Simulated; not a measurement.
Records of electronic-structure calculations.

```cif
data_tl
_symmetry_space_group_name_H-M 'P6_3/mmc'
_symmetry_Int_Tables_number 194
_cell_length_a 3.5021
_cell_length_b 3.5021
_cell_length_c 5.3932
_cell_angle_alpha 90.000
_cell_angle_beta 90.000
_cell_angle_gamma 120.000
_cell_volume 57.28
loop_
_atom_site_label
_atom_site_type_symbol
_atom_site_symmetry_multiplicity
_atom_site_Wyckoff_symbol
_atom_site_fract_x
_atom_site_fract_y
_atom_site_fract_z
_atom_site_occupancy
Tl1 Tl 2 c 0.33333 0.66667 0.25000 1
_calc_subject 'Lattice dynamics of Tl (P6_3/mmc, 2 atoms in the cell)'
_calc_method 'DFT PBEsol, scalar-relativistic, plane waves, PAW; PAW set soft_1'
_calc_program 'unnamed code'
_calc_settings_of_one_run 'cutoff 420 eV, 15×15×8 k-mesh, 3×3×2 q-mesh, Methfessel-Paxton occupations, smearing width 0.2 eV, PAW set soft 1'
_calc_cost '2 runs, 44 s in all on 4 threads of AMD EPYC 9R45 (Zen 5), shared host (the runs of this entry)'
_calc_notes 'The program’s warnings: eigensolver not converged and vibrations at or below zero. With no gap, or one that is small against the smearing, the frequencies hang on the k mesh and the smearing, most of all near Kohn anomalies. Spin-orbit coupling is left out, which can matter for the heavy elements here. The PAW files were made for PBE and serve the other functionals too. A phonon run warned that its eigensolver left some bands unconverged in a pass. These are harmonic frequencies at zero temperature: anharmonic shifts, linewidths and thermal expansion are left out.'
_calc_space_group_within_0p01_a 'P6_3/mmc'
_calc_volume_per_atom '28.6 Å³'
_calc_electronic_character 'no gap on this mesh'
_calc_highest_optical_mode_at_the_zone_centre_no_lo_to_term '92.7 cm⁻¹'
_calc_lowest_optical_zone_centre_mode '33.7 cm⁻¹'
_calc_lowest_mode_on_the_q_mesh_acoustic_modes_at_gamma_apart '20.9 cm⁻¹'
_calc_highest_frequency_on_the_path_or_at_a_solved_wavevector '92.7 cm⁻¹'
_calc_zero_point_energy_per_atom '8.77 meV'
_calc_heat_capacity_at_300_k '24.8 J/(mol atoms K)'
_calc_vibrational_entropy_at_300_k '64.4 J/(mol atoms K)'
_calc_debye_temperature_second_moment '94 K'
_calc_imaginary_modes_on_the_3x3x2_q_mesh 'none'
```

[Logs are printed without paths, hosts, clocks, repeated set-up lines and the standing remarks that a program may print on its own settings, such as how far it seeks lower states.]

[Hosts, paths, dates, database ids (printed as entryN), source tags and the programs' standing remarks are cut or masked in the printed files.]
